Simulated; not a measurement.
**FeCo in Cmmm, not its usual structure: parallel and opposed starts**

Wanted: the moments of FeCo in Cmmm, not its usual structure and the energy of each order that was tried.

Main program and level: unnamed code; PBEsol; plane-wave spin-polarised DFT, collinear, default PAW files, self-consistent single point.

In doubt: warnings of the run leave room for a lower electronic state (steps 3, 4, 5), so energies may not be the lowest and differences between runs may mislead.

### Step 1. Set-up

It takes space group Cmmm (No. 65, orthorhombic). The conventional cell has a = 2.833 Å, b = 4.014 Å, c = 3.995 Å, α = 90.00°, β = 90.00°, γ = 90.00°. Nearest to Fe lie 4 Co at 2.45 Å and 4 Fe at 2.46 Å. Nearest to Co lie 4 Fe at 2.45 Å and 4 Co at 2.46 Å. Farther neighbours are not listed.

As a file:

```cif
data_structure
_symmetry_space_group_name_H-M 'Cmmm'
_symmetry_Int_Tables_number 65
_cell_length_a 2.8335
_cell_length_b 4.0145
_cell_length_c 3.9945
_cell_angle_alpha 90.000
_cell_angle_beta 90.000
_cell_angle_gamma 90.000
_cell_volume 45.44
loop_
_atom_site_label
_atom_site_type_symbol
_atom_site_symmetry_multiplicity
_atom_site_Wyckoff_symbol
_atom_site_fract_x
_atom_site_fract_y
_atom_site_fract_z
_atom_site_occupancy
Fe1 Fe 2 c 0.50000 0.00000 0.50000 1
Co1 Co 2 a 0.00000 0.00000 0.00000 1
```

### Step 2. Run 1 (ferro ++)

The density is converged from the given moments; the state reached depends on that start.

All moments start parallel, the simplest order.

input.yaml

```yaml
crystal:
  lattice:
    - [1.41672541, -2.00724855, 0.0]
    - [1.41672541, 2.00724855, 0.0]
    - [0.0, 0.0, 3.99452023]
  atoms:
    - { symbol: Fe, position: [0.5, 0.5, 0.5], spin: 2.8 }
    - { symbol: Co, position: [0.0, 0.0, 0.0], spin: 2.0 }
magnetization:
  spin_polarized: true
kpoints:
  mp_grid: { grid: [16, 16, 10] }
hamiltonian:
  xc: pbesol
scf:
  occupations: { method: fermi_dirac, width: 0.15 }
checkpoint:
  write: ground.run
  compress: false
  write_wavefunctions: false
  write_every: 100000
```

The run is started by

```sh
$ dft run input.yaml --threads 2 --pin off --max-ram 5120MiB --backend cpu --events-out ev --progress --plain --runs-dir out
```

Numbers of over 12 decimals in the logs are rounded to 6 here.

What it wrote:

```text
Engine: dft, aarch64-unknown-linux-gnu
Pseudopotentials: kind: paw
Pseudopotential: Fe, paw, valence charge 16, recommended cutoff 420 eV (normal), Fe.paw
Pseudopotential: Co, paw, valence charge 17, recommended cutoff 420 eV (normal), Co.paw
Functional definition: PBEsol
  exchange = pbesol_x
  correlation = pbesol_c
Crystal: 2 atoms, lattice volume = 22.719 Å³
Basis set: ecut = 420 eV, 439 PW (Γ)
Bands: 23, of which v1, the nominal top of the filled ones, is band 17 counted from 1 (16 counted from 0)
Symmetry: 8 space group operations
Space group: Cmmm (ITA 65), of the structure as read, at distance tolerance 2.8e-5 Å
Magnetic group: BNS 65.481 (UNI 579), of the structure as read, at distance tolerance 2.8e-5 Å
k-points: 438 of 2560
Non-local potential: Fe, projectors of the file, l = 0: 3, l = 1: 2, l = 2: 3, l = 3: 1
Non-local potential: Co, projectors of the file, l = 0: 3, l = 1: 2, l = 2: 3, l = 3: 1
PAW form: soft (Blöchl's): semilocal exchange-correlation on the pseudo side does not see the compensation charge
PAW frozen core: Fe, regenerated for the run's functional, and the local potential with it (the file was generated under x = pbe(κ = 0.804, μ = 0.219515), c = pbe(β = 0.066725))
PAW frozen core: Co, regenerated for the run's functional, and the local potential with it (the file was generated under x = pbe(κ = 0.804, μ = 0.219515), c = pbe(β = 0.066725))
PAW one-centre angular grid: Fe, 590 points (default); XC on 64 Gauss nodes
PAW one-centre angular grid: Co, 590 points (default); XC on 64 Gauss nodes
Initial density: superposition of atomic densities (chi_scale 0.1, normalization cell)
Starting moments: Σ|m| = 4.8 μB on 2 of 2 sites
Initial wavefunctions: pseudopotential atomic-orbital guess
Functional: x = pbesol(κ = 0.804, μ = 0.123457), c = pbesol(β = 0.046)
SCF iter   1: F=—  HF=-9541.770741 eV  |F-HF|=—  |Δ(HF+E_count)|=         —  Δρ=9.43e-2 (↑5.84e-2 ↓9.43e-2)  dr2=2.80e0  dr2_m=2.32e-1  M=4.360 μB ∫|m|=4.434 μB  β_m=0.30  ethr=3.10e-3  ⟨swp⟩=4.4  Hψ=72381  notcnv=0
Mixer restart at iter 1: flushing history
preconditioner: auto → none  [metal: Δε(μ)=0.003 eV  Ē_g=8.700 eV  σ=0.150 eV  W_gap=0.00  n_scr=6 (ndim 8)  ℏωp=32.1 eV  f_vac=0.000  D(μ)=1.98/eV (n_scr^D=22)  sad-step TF]
SCF iter   2: F=—  HF=-9540.844015 eV  |F-HF|=—  |Δ(HF+E_count)|=   9.27e-1  Δρ=4.59e-2 (↑1.36e-2 ↓4.59e-2)  dr2=2.85e-1  dr2_m=1.46e-1  M=4.458 μB ∫|m|=4.570 μB  β_m=0.37  ethr=3.10e-3  ⟨swp⟩=2.5  Hψ=41881  notcnv=0  defer=22
SCF iter   3: F=—  HF=-9541.278150 eV  |F-HF|=—  |Δ(HF+E_count)|=   4.34e-1  Δρ=1.95e-2 (↑1.95e-2 ↓1.58e-2)  dr2=1.36e-2  dr2_m=5.53e-2  M=4.436 μB ∫|m|=4.594 μB  β_m=0.56  ethr=8.64e-4  ⟨swp⟩=2.1  Hψ=27084  notcnv=0  defer=22
SCF iter   4: F=—  HF=-9541.750410 eV  |F-HF|=—  |Δ(HF+E_count)|=   4.72e-1  Δρ=3.35e-2 (↑1.60e-2 ↓3.35e-2)  dr2=4.28e-1  dr2_m=2.10e-2  M=4.308 μB ∫|m|=4.505 μB  β_m=0.56  ethr=4.11e-5  ⟨swp⟩=2.2  Hψ=41904  notcnv=0  defer=23
SCF iter   5: F=—  HF=-9541.793791 eV  |F-HF|=—  |Δ(HF+E_count)|=   4.34e-2  Δρ=1.21e-2 (↑1.21e-2 ↓9.47e-3)  dr2=5.17e-2  dr2_m=6.00e-3  M=4.339 μB ∫|m|=4.549 μB  β_m=0.76  ethr=4.11e-5  ⟨swp⟩=2.0  Hψ=45730  notcnv=0  defer=43
SCF iter   6: F=—  HF=-9541.853630 eV  |F-HF|=—  |Δ(HF+E_count)|=   5.98e-2  Δρ=2.90e-3 (↑2.90e-3 ↓1.35e-3)  dr2=1.57e-3  dr2_m=6.62e-4  M=4.301 μB ∫|m|=4.526 μB  β_m=0.73  ethr=4.11e-5  ⟨swp⟩=2.0  Hψ=41682  notcnv=0  defer=43
SCF iter   7: F=—  HF=-9541.856881 eV  |F-HF|=—  |Δ(HF+E_count)|=   3.25e-3  Δρ=1.21e-3 (↑5.59e-4 ↓1.21e-3)  dr2=4.37e-4  dr2_m=2.75e-5  M=4.290 μB ∫|m|=4.522 μB  β_m=0.81  ethr=4.75e-6  ⟨swp⟩=2.0  Hψ=32149  notcnv=0  defer=43
SCF iter   8: F=—  HF=-9541.856883 eV  |F-HF|=—  |Δ(HF+E_count)|=   2.12e-6  Δρ=2.00e-4 (↑2.00e-4 ↓1.75e-4)  dr2=1.27e-5  dr2_m=6.91e-7  M=4.289 μB ∫|m|=4.522 μB  β_m=0.83  ethr=1.32e-6  ⟨swp⟩=1.6  Hψ=24794  notcnv=0  defer=43
SCF iter   9: F=—  HF=-9541.856884 eV  |F-HF|=—  |Δ(HF+E_count)|=   1.26e-6  Δρ=7.43e-5 (↑1.96e-5 ↓7.43e-5)  dr2=1.78e-6  dr2_m=3.11e-7  M=4.289 μB ∫|m|=4.522 μB  β_m=0.91  ethr=3.85e-8  ⟨swp⟩=2.0  Hψ=34631  notcnv=0  defer=43
SCF iter  10: F=—  HF=-9541.856885 eV  |F-HF|=—  |Δ(HF+E_count)|=   5.95e-7  Δρ=5.02e-5 (↑1.84e-5 ↓5.02e-5)  dr2=7.99e-7  dr2_m=8.01e-8  M=4.289 μB ∫|m|=4.522 μB  β_m=0.75  ethr=5.40e-9  ⟨swp⟩=1.0  Hψ=20162  notcnv=0  defer=43
SCF iter  11: F=—  HF=-9541.856885 eV  |F-HF|=—  |Δ(HF+E_count)|=   2.14e-8  Δρ=5.00e-6 (↑5.00e-6 ↓2.56e-6)  dr2=7.66e-9  dr2_m=4.18e-10  M=4.289 μB ∫|m|=4.522 μB  β_m=0.74  ethr=2.42e-9  ⟨swp⟩=2.1  Hψ=25613  notcnv=0  defer=43
SCF iter  12: F=-9541.856885 eV  HF=-9541.856885 eV  |F-HF|=8.97e-10  |Δ(HF+E_count)|=   1.05e-9  Δρ=1.88e-6 (↑3.99e-7 ↓1.88e-6)  dr2=1.04e-9  dr2_m=2.14e-10  M=4.289 μB ∫|m|=4.522 μB  ethr=2.32e-11  ⟨swp⟩=1.0  Hψ=51814  notcnv=0
SCF 1 converged in 12 iterations: F = -9541.856885 eV  dr2 = 1.04e-9
  greatest PAW one-centre occupation: 1.002 electrons in one spin orbital (limit 2), on the Fe atom at site 0 (counted from 0), in its partial waves of l = 1
SCF converged after 12 iterations
Magnetization: 4.2888 μB (18.6444 up, 14.3556 down)
Absolute magnetization: 4.5228 μB (∫|ρ↑−ρ↓|, with the PAW one-centre terms)
Spin contamination: 0.0691 ħ² per cell (⟨S²⟩ above its minimum at these occupations)
Per-site moments (μB) at R_I (Å): [(2.566620, 1.010091), (1.809057, 1.010091)]
Free energy (F): -9541.856885 eV
Harris-Foulkes:  -9541.856885 eV  (|F-HF|=8.97e-10)
Internal energy: -9541.717289 eV  (E = F + TS)
E sigma→0 (E₀):  -9541.787087 eV
Entropy (-TS):   -0.139596 eV (-69.798 meV/atom)
Fermi energy:    18.238969 eV
--- Per-component energies (eV) ---
  E_band       = -473.486456
  E_kinetic    = 802.183727
  E_local      = -4966.697204  (includes V_loc(G=0)·N_el)
  E_nonlocal   = 676.794810
  E_hartree    = 2076.898923
  E_xc         = -274.162074
  E_vxc        = -354.993215  (∫ρ·V_xc dr)
  E_paw        = -2817.868457  (= ΣΔE_a)
  E_vpaw       = -784.572855  (= ΣTr[D̂ρ^β])
  E_aug_tail   = 0.001055  (compensation charges beyond the density's cutoff)
  E_ewald      = -5039.235690
  E_core_change = 0.367621  (= ΣΔE_core)
  E_smearing   = -0.139596  (= −TS)
  E_closure    = 0.000000  (closes the sum)
  Σ components = -9541.856885   (vs F -9541.856885, Δ=0.00e0)
```

Run time: 15 s. Hardware: 2 threads of Arm Neoverse V2, shared host; peak memory 0.61 GiB.

The column dr2 measures how far the density is from self-consistency, as an energy; F and HF (Harris–Foulkes) agree once it is small.

Site moment by atom:

```tsv
atom	site moment (μB)
Fe1	2.57
Co2	1.81
```

The run ends ferromagnetic, with moments up to 2.57 μB.

### Step 3. Start 2: antiferro q=(1/2,1/2,1/2) +−+−

Wavevectors q are in fractions of the reciprocal vectors of the first cell as typed.

Opposed moments come next.

The cell is doubled to 4 atoms to hold this order.

input.yaml, the sections that differ from step 2:

```yaml
crystal:
  lattice:
    - [2.83345082, -4.0144971, 0.0]
    - [2.83345082, 0.0, 0.0]
    - [1.41672541, -2.00724855, 3.99452023]
  atoms:
    - { symbol: Fe, position: [0.75, 0.5, 0.5], spin: 2.8 }
    - { symbol: Fe, position: [0.25, 0.5, 0.5], spin: -2.8 }
    - { symbol: Co, position: [0.0, 0.0, 0.0], spin: 2.0 }
    - { symbol: Co, position: [0.5, 0.0, 0.0], spin: -2.0 }
kpoints:
  mp_grid: { grid: [16, 16, 16] }
# magnetization, hamiltonian, scf, checkpoint: as in step 2
```

What it wrote:

```text
[...]
Crystal: 4 atoms, lattice volume = 45.437 Å³
Basis set: ecut = 420 eV, 883 PW (Γ)
Bands: 46, of which v1, the nominal top of the filled ones, is band 33 counted from 1 (32 counted from 0)
Symmetry: 4 space group operations
[...]
k-points: 621 of 4096 (time reversal used)
[...]
Starting moments: Σ|m| = 9.6 μB on 4 of 4 sites
Starting magnetic order: antiferromagnet; a translation exchanges its spin sublattices: spin-degenerate at every k-point
[...]
SCF iter   1: F=—  HF=-19082.994871 eV  |F-HF|=—  |Δ(HF+E_count)|=         —  Δρ=1.00e-1 (↑1.00e-1 ↓1.00e-1)  dr2=5.97e0  dr2_m=1.95e0  M=0.000 μB ∫|m|=6.944 μB  β_m=0.30  ethr=3.10e-3  ⟨swp⟩=4.9  Hψ=90486  notcnv=0  defer=825
[...]
spin=Collinear: Kerker preconditioning applied to the charge; magnetization (m = ρ↑ − ρ↓) channel mixes plain (no charge-response kernel on spin).
SCF iter   2: F=—  HF=-19080.721701 eV  |F-HF|=—  |Δ(HF+E_count)|=    2.27e0  Δρ=4.87e-2 (↑4.87e-2 ↓4.87e-2)  dr2=6.35e-1  dr2_m=8.04e-1  M=0.000 μB ∫|m|=7.272 μB  β_m=0.40  ethr=3.10e-3  ⟨swp⟩=2.1  Hψ=48728  notcnv=0  defer=1129
[...]
SCF iter  16: F=-19082.640612 eV  HF=-19082.640612 eV  |F-HF|=6.59e-8  |Δ(HF+E_count)|=   2.74e-9  Δρ=6.90e-6 (↑6.90e-6 ↓6.90e-6)  dr2=7.42e-8  dr2_m=1.52e-9  M=0.000 μB ∫|m|=5.829 μB  ethr=8.75e-12  ⟨swp⟩=1.0  Hψ=79032  notcnv=0
SCF 1 converged in 16 iterations: F = -19082.640612 eV  dr2 = 7.42e-8
[...]
Starting moments: Σ|m| = 9.6 μB on 4 of 4 sites; this step starts from the density that it was given
[...]
the translation (0.5, 0, 0) carries every atom to within crystal.symmetry.tolerance of an atom of its element with the starting moment reversed, but both spin channels are solved: the run starts from a saved state that isn't shown to keep it, or this solve from the single point that its walk made first
iter 1 solved again at ethr=1.12e-10 eV; its pass at ethr=1.52e-6 eV (dr2=7.42e-8 eV) is discarded
[...]
SCF iter   5: F=-19082.640612 eV  HF=-19082.640612 eV  |F-HF|=8.12e-9  |Δ(HF+E_count)|=   2.09e-8  Δρ=4.89e-6 (↑4.89e-6 ↓4.89e-6)  dr2=1.88e-8  dr2_m=5.73e-10  M=0.000 μB ∫|m|=5.829 μB  ethr=1.12e-10  ⟨swp⟩=1.0  Hψ=136222  notcnv=0
SCF 2 converged in 5 iterations: F = -19082.640612 eV  dr2 = 1.88e-8
[...]
WARN: an SCF from ferrimagnetic starting moments (-2.80, -2.80, 2.00, -2.00 Bohr magnetons, atom by atom) was not made, by what the run has read of turns of its moments that order reads lower: the deck asks for what bars it, or types moments that do (magnetization.spin_polarized, in the input reference, names some of the keys), or the run goes by scf.lower_state_search: light, the default, which as a rule tries one only behind a close that has lost an order of both signs, or on which an open d or half-filled 4f shell of a PAW file has lost a moment that was set nearer to Hund's than to what is left; [rest of the remark cut]
SCF converged after 16 iterations
Magnetization: 0.0000 μB (33.0000 up, 33.0000 down)
Absolute magnetization: 5.8294 μB (∫|ρ↑−ρ↓|, with the PAW one-centre terms)
[...]
Per-site moments (μB) at R_I (Å): [(2.297112, 1.010091), (-2.297112, 1.010091), (0.512809, 1.010091), (-0.512809, 1.010091)]
Free energy (F): -19082.640612 eV
[...]
Internal energy: -19082.040499 eV  (E = F + TS)
E sigma→0 (E₀):  -19082.340555 eV
Entropy (-TS):   -0.600113 eV (-150.028 meV/atom)
Fermi energy:    18.070477 eV
[...]
```

Wall time 3.7 min (2 threads); peak memory 2.1 GiB.

Site moment by atom:

```tsv
atom	site moment (μB)
Fe1	2.30
Fe2	-2.30
Co3	0.51
Co4	-0.51
```

The run ends antiferromagnetic, with moments up to 2.30 μB, 268 meV an atom above the first run in free energy.

### Step 4. Order 3, typed as antiferro q=(1/2,1/2,0) +−+−

A self-consistent run from these starting moments shows which magnetic state they lead to.

The cell is doubled to 4 atoms to hold this order.

This run holds the same structure in another cell (c 4.690 → 3.995 Å, α 72.4 → 90.0°, β 58.4 → 90.0°).

input.yaml, the sections that differ from step 3:

```yaml
crystal:
  lattice:
    - [2.83345082, -4.0144971, 0.0]
    - [2.83345082, 0.0, 0.0]
    - [0.0, 0.0, 3.99452023]
  atoms:
    - { symbol: Fe, position: [0.0, 0.5, 0.5], spin: 2.8 }
    - { symbol: Fe, position: [0.5, 0.5, 0.5], spin: -2.8 }
    - { symbol: Co, position: [0.0, 0.0, 0.0], spin: 2.0 }
    - { symbol: Co, position: [0.5, 0.0, 0.0], spin: -2.0 }
kpoints:
  mp_grid: { grid: [8, 16, 10] }
# magnetization, hamiltonian, scf, checkpoint: as in step 3
```

What it wrote:

```text
[...]
Crystal: 4 atoms, lattice volume = 45.437 Å³
Basis set: ecut = 420 eV, 889 PW (Γ)
Bands: 46, of which v1, the nominal top of the filled ones, is band 33 counted from 1 (32 counted from 0)
[... 1 set-up line left out ...]
[...]
k-points: 246 of 1280
[...]
Starting moments: Σ|m| = 9.6 μB on 4 of 4 sites
[...]
Absolute magnetization: 7.1250 μB (∫|ρ↑−ρ↓|, with the PAW one-centre terms)
[...]
Per-site moments (μB) at R_I (Å): [(2.220867, 1.010091), (-2.220867, 1.010091), (1.235539, 1.010091), (-1.235539, 1.010091)]
Free energy (F): -19082.825728 eV
[...]
Internal energy: -19082.326938 eV  (E = F + TS)
E sigma→0 (E₀):  -19082.576333 eV
Entropy (-TS):   -0.498790 eV (-124.698 meV/atom)
Fermi energy:    18.184547 eV
[...]
[key lines of the parts left out:]
SCF converged after 14 iterations
Magnetization: 0.0000 μB (33.0000 up, 33.0000 down)
```

Run time: 30 s. Hardware: 2 threads; peak memory 0.98 GiB.

Site moment by atom:

```tsv
atom	site moment (μB)
Fe1	2.22
Fe2	-2.22
Co3	1.24
Co4	-1.24
```

The run ends antiferromagnetic, with moments up to 2.22 μB, 222 meV an atom above the first run in free energy.

### Step 5. Run 4 (antiferro q=(1/2,1/2,0) +−−+)

The cell is doubled to 4 atoms to hold this order.

input.yaml, the sections that differ from step 4:

```yaml
crystal:
  lattice:
    - [2.83345082, -4.0144971, 0.0]
    - [2.83345082, 0.0, 0.0]
    - [0.0, 0.0, 3.99452023]
  atoms:
    - { symbol: Fe, position: [0.0, 0.5, 0.5], spin: 2.8 }
    - { symbol: Fe, position: [0.5, 0.5, 0.5], spin: -2.8 }
    - { symbol: Co, position: [0.0, 0.0, 0.0], spin: -2.0 }
    - { symbol: Co, position: [0.5, 0.0, 0.0], spin: 2.0 }
# magnetization, kpoints, hamiltonian, scf, checkpoint: as in step 4
```

What it wrote:

```text
[...]
Crystal: 4 atoms, lattice volume = 45.437 Å³
Basis set: ecut = 420 eV, 889 PW (Γ)
Bands: 46, of which v1, the nominal top of the filled ones, is band 33 counted from 1 (32 counted from 0)
[... 1 set-up line left out ...]
[...]
k-points: 246 of 1280
[...]
Starting moments: Σ|m| = 9.6 μB on 4 of 4 sites
[...]
Absolute magnetization: 9.0454 μB (∫|ρ↑−ρ↓|, with the PAW one-centre terms)
[...]
Per-site moments (μB) at R_I (Å): [(-2.566615, 1.010091), (-2.566624, 1.010091), (-1.809050, 1.010091), (-1.809052, 1.010091)]
Free energy (F): -19083.713768 eV
[...]
Internal energy: -19083.434575 eV  (E = F + TS)
E sigma→0 (E₀):  -19083.574171 eV
Entropy (-TS):   -0.279194 eV (-69.798 meV/atom)
Fermi energy:    18.238971 eV
[...]
[key lines of the parts left out:]
SCF converged after 14 iterations
Magnetization: -8.5776 μB (28.7112 up, 37.2888 down)
```

It took 74 s on 2 threads; peak memory 1 GiB.

The run ends ferromagnetic, with moments up to 2.57 μB; some typed moments turned over.

### Step 6. Ranking

Lowest of the starts tried; no proof of the ground state; «order kept» is no where a typed moment turned over or fell under 0.15 μB. Ranking, by row:

```tsv
typed order	final state	order kept	energy over the lowest (meV an atom)	energy (meV a magnetic atom)	largest moment (μB)	net moment (μB a cell)	atoms
ferro ++	ferromagnetic	yes	0	0	2.567	4.289	2
antiferro q=(1/2,1/2,0) +--+	ferromagnetic	no	0.001	0.001	2.567	-8.578	4
antiferro q=(1/2,1/2,0) +-+-	antiferromagnetic	yes	222	222	2.221	0	4
antiferro q=(1/2,1/2,1/2) +-+-	antiferromagnetic	yes	268.3	268.3	2.297	0	4
```

### Step 7. What came out

```yaml
lowest_state_found: ferromagnetic (typed ferro ++)
largest_site_moment_in_that_state: 2.57 μB
net_moment_a_cell_in_that_state: 4.29 μB
next_state: antiferromagnetic, 222 meV a magnetic atom higher
```

Of the runs that finished, the ferromagnetic state from the start «ferro ++» lies lowest, with moments up to 2.57 μB, 222 meV a magnetic atom below the next, an antiferromagnetic state. 1 of 4 starts lost or turned typed moments, so their energies belong to the state reached, not the one typed.

What this leaves open: The k meshes of the cells are not all equivalent, which blurs small differences. Only free energies at a smearing of 0.15 eV are compared; with states at the Fermi level the differences shift at zero width. Only the starts of this study were tried; further patterns, canted and longer-period orders are not in the ranking. The cell is a computed entry of a database, at its computed volume; whether it is the phase that this substance takes at low temperature was not checked, so the results belong to this structure alone.

[Logs and program files are shortened in this print: banners, set-up blocks, solver, clock and traceback lines can be left out without a mark of their own.]

[Logs are printed without paths, hosts, clocks, repeated set-up lines and the standing remarks that a program may print on its own settings, such as how far it seeks lower states.]

[Hosts, paths, dates, database ids (printed as entryN), source tags and the programs' standing remarks are cut or masked in the printed files.]

[Where a cell is said to come from a database of computed structures, the database is the Materials Project.]
